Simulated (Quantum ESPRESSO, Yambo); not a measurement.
# TlBr (Pm-3m): G0W0 on several meshes in Yambo, part 2 of 2

Aim: the GW shift of TlBr (Pm-3m) against the k mesh.

Quantum ESPRESSO 7.5 and Yambo 5.3.0; PBE and many-body steps on it, plane waves. Known limits of the many-body steps: not at the basis limit; no spin-orbit coupling; coarse k mesh.

So far. Step 4 (4×4×4): The gap on the mesh goes from 1.86 eV to 3.47 eV, a correction of +1.61 eV. Step 5 (Empty states on the mesh, 2×2×2 mesh, 184 bands): On this mesh the gap is 1.864 eV.

## (6) Conversion and set-up

This step: Yambo 5.3.0; conversion and set-up on PBE, plane waves, norm-conserving pseudopotentials.

On the command line:

```console
> (cd o/x.save; p2y > p2y.log; mv SAVE ../..); yambo > setup.log
```

The program printed:

```text
 Yambo, version 5.3.0

 [02] CORE Variables Setup
 =========================

  [02.01] Unit cells
  ==================

  Cell kind             :  CUB
  Atoms in the cell     :  Tl  Br
  number of Tl atoms    :  1
  number of Br atoms    :  1

  List of atomic masses
  Mass of Tl    :  204.3800
  Mass of Br    :  79.90400

  List of atomic coordinates    : [cc]
  Tl1       :  0.000000  0.000000  0.000000  order 1
  Br1       :  3.760555  3.760555  3.760555  order 2

  Alat factors          :  7.521110  7.521110  7.521110 [a.u.]
  Direct lattice volume :  425.4473 [a.u.]
[...]
[03] Transferred momenta grid and indexing
 ==========================================

 IBZ Q-points                                      :   4
 BZ  Q-points                                      :   8

 K/Q-points units:
 rlu = crystal or reduced units; cc = cartesian coordinates; iku = interal k-units

 Q [1]          [rlu]:  0.000000  0.000000  0.000000
 Q [2]          [rlu]:  0.000000  0.000000 -0.500000
 Q [3]          [rlu]:  0.000000 -0.500000 -0.500000
 Q [4]          [rlu]: -0.500000 -0.500000 -0.500000

  [03.01] X indexes
  =================

   [03.01.01] Sigma indexes
   ========================

 [06] Game Over & Game summary
```

## (7) 2×2×2

This step: G0W0 on PBE, plane waves, norm-conserving pseudopotentials.

Contents of gw11.in:

```
HF_and_locXC
gw0
dyson
ppa
em1d
rim_cut
RandQpts= 1000000
RandGvec= 1 RL
EXXRLvcs= 76 Ry
VXCRLvcs= 304 Ry
Chimod= "HARTREE"
% BndsRnXp
 1 | 184 |
%
NGsBlkXp= 15.5 Ry
% LongDrXp
 1 | 1 | 1 |
%
% GbndRnge
 1 | 184 |
%
DysSolver= "n"
ExtendOut
PPAPntXp= 27.21138 eV
% QPkrange
 2 | 2 | 18 | 21 |
 1 | 1 | 18 | 21 |
%
```

On the command line:

```console
> OMP_NUM_THREADS=1 mpirun -n 8 yambo -F gw11.in -J gw11 -C gw11 > gw11.log
```

The program printed:

```text
 Yambo, version 5.3.0

 [02] CORE Variables Setup
 =========================

  [... cell, symmetries and grids as in the set-up ...]

  [02.05] Energies & Occupations
  ==============================

  [X] === General ===
  [X] Electronic Temperature                        :  0.000000  0.000000 [eV K]
  [X] Bosonic    Temperature                        :  0.000000  0.000000 [eV K]
  [X] Finite Temperature mode                       : no
  [X] El. density                                   :  0.60275E+24 [cm-3]
  [X] Fermi Level                                   :  7.529347 [eV]

  [X] === Gaps and Widths ===
  [X] Conduction Band Min                           :  1.864470 [eV]
  [X] Valence Band Max                              :  0.000000 [eV]
  [X] Filled Bands                                  :  19
  [X] Empty Bands                                   :   20  184
  [X] Direct Gap                                    :  1.864470 [eV]
  [X] Direct Gap localized at k                     :  2
  [X] Indirect Gap                                  :  1.864470 [eV]
  [X] Indirect Gap between kpts                     :  2  2
  [X] Last valence band width                       :  1.916832 [eV]
  [X] 1st conduction band width                     :  5.155642 [eV]

 [03] Transferred momenta grid and indexing
 ==========================================

 IBZ Q-points                                      :   4
 BZ  Q-points                                      :   8

 K/Q-points units:
 rlu = crystal or reduced units; cc = cartesian coordinates; iku = interal k-units

 Q [1]          [rlu]:  0.000000  0.000000  0.000000
 Q [2]          [rlu]:  0.000000  0.000000 -0.500000
 Q [3]          [rlu]:  0.000000 -0.500000 -0.500000
 Q [4]          [rlu]: -0.500000 -0.500000 -0.500000

[...]
QP @ state[ 1 ] b range:  18  21

 [xc] Functional : Perdew, Burke & Ernzerhof(X)+Perdew, Burke & Ernzerhof(C)
 [xc] LIBXC used to calculate xc functional
  PP Number of Atomic Species                      :  2
  NLCC RL compoments                               :   38089
  PP Number of Atomic Species                      :  2
  NLCC RL compoments                               :   38089

 [xc] E_xc :  -27.36566 [Ha]
      E_xc :  -54.73132 [Ry]

  Local XC kind (lXC) : Perdew, Burke & Ernzerhof(X)+Perdew, Burke & Ernzerhof(C)
  Non-Local XC kind (nlXC) : Hartree-Fock

  Corrections @ K [1] :  [eV]
 <18|nlXC|18> = -18.73985 -0.48537E-17 <18|lXC|18> = -13.92623  0.94408E-16
 <19|nlXC|19> = -18.73924 -0.64707E-17 <19|lXC|19> = -13.92623  0.14161E-15
 <20|nlXC|20> = -3.915652 -0.11523E-17 <20|lXC|20> = -8.431172 -0.29503E-16
[...]
Corrections @ K [2] :  [eV]
[...]
<20|nlXC|20> = -5.612865 -0.15211E-16 <20|lXC|20> = -9.351564 -0.47204E-16
 <21|nlXC|21> = -5.309759  0.23046E-17 <21|lXC|21> = -9.956356 -0.94408E-16

 [08] Dyson equation: Newton solver
 ==================================

  [08.01] G0W0 (W PPA)
  ====================

  [  GW  ] Bands range     :    1  184
  [GW/PPA] G damping       :  0.100000 [eV]

  QP @ state[ 1 ] K range:  1  2
  QP @ state[ 1 ] b range:  18  21

   Sc/G bands                                       :    1  184
   Sc/G damping                                     :  0.100000 ev
   Sc bands terminator                              : no
   Sx RL components                                 :   4801

   QP @ state[ 1 ] K range                          :  1  2
   QP @ state[ 1 ] b range                          :  18  21
   GF energies kind                                 : Perdew, Burke & Ernzerhof(X)+Perdew, Burke & Ernzerhof(C)
   GF WF`s kind                                     : Perdew, Burke & Ernzerhof(X)+Perdew, Burke & Ernzerhof(C)
   Xs energies kind                                 : Perdew, Burke & Ernzerhof(X)+Perdew, Burke & Ernzerhof(C)
   Xs WF`s kind                                     : Perdew, Burke & Ernzerhof(X)+Perdew, Burke & Ernzerhof(C)

 [11] Game Over & Game summary
```

This step gave:

```yaml
g0w0_gap_on_the_points_computed: 3.190 eV
starting_gap_on_the_mesh: 1.864 eV
k_of_the_valence_top: 0, 0, -0.5
k_of_the_conduction_bottom: 0, 0, -0.5
least_direct_g0w0_gap_on_the_computed_points: 3.190 eV
z_at_the_valence_top: 0.8034
z_at_the_conduction_bottom: 0.8243
```

Against G0W0 in Yambo (4×4×4 mesh, 184 bands, screening to 210.9 eV, Godby-Needs plasmon pole), the gap moves by −0.282 eV.

## (8) Side by side

| run | mesh | bands | screening cutoff (eV) | DFT gap (eV) | gap on the mesh (eV) | direct (eV) |
| --- | --- | --- | --- | --- | --- | --- |
| 4×4×4 | 4×4×4 | 184 | 210.9 | 1.864 | 3.472 | 3.472 |
| 2×2×2 | 2×2×2 | 184 | 210.9 | 1.864 | 3.190 | 3.190 |

## (9) Summary of results

```
4×4×4        : 3.472 eV
2×2×2        : 3.190 eV
known limits : not at the basis limit; no spin-orbit coupling; coarse k mesh
```

**Reading.** 2×2×2: −0.282 eV against 4×4×4. Bands and cutoff are finite, so the gap is not at the basis limit. The miss can reach some tenths of an eV and take either sign; the mesh is an error of its own. In the G0W0 runs levels were corrected at 2 k points alone, so a gap called «on the mesh» is the least over those, and an edge elsewhere would be missed. The 4×4×4 mesh is coarse for this cell, which bears on the long-range parts of exchange and screening. Mesh or cutoff lie under what a gap needs, so these runs test behaviour and cost; their gaps are not to be quoted. Where an edge is built on 6p states of lead, bismuth or thallium, scalar-relativistic gaps usually stand too wide, by a few tenths to over one eV. The many-body steps are scalar-relativistic: spin-orbit coupling is not in them.

[Paths, hosts, dates, memory and timing lines, banners, echoed tables and standing remarks are left out of the program output.]

[Logs are printed without paths, hosts, clocks, repeated set-up lines and the standing remarks that a program may print on its own settings, such as how far it seeks lower states.]

[Runs of the session that timed out or met a known fault of the program may be left out.]

[Hosts, paths, dates, database ids (printed as entryN), source tags and the programs' standing remarks are cut or masked in the printed files.]
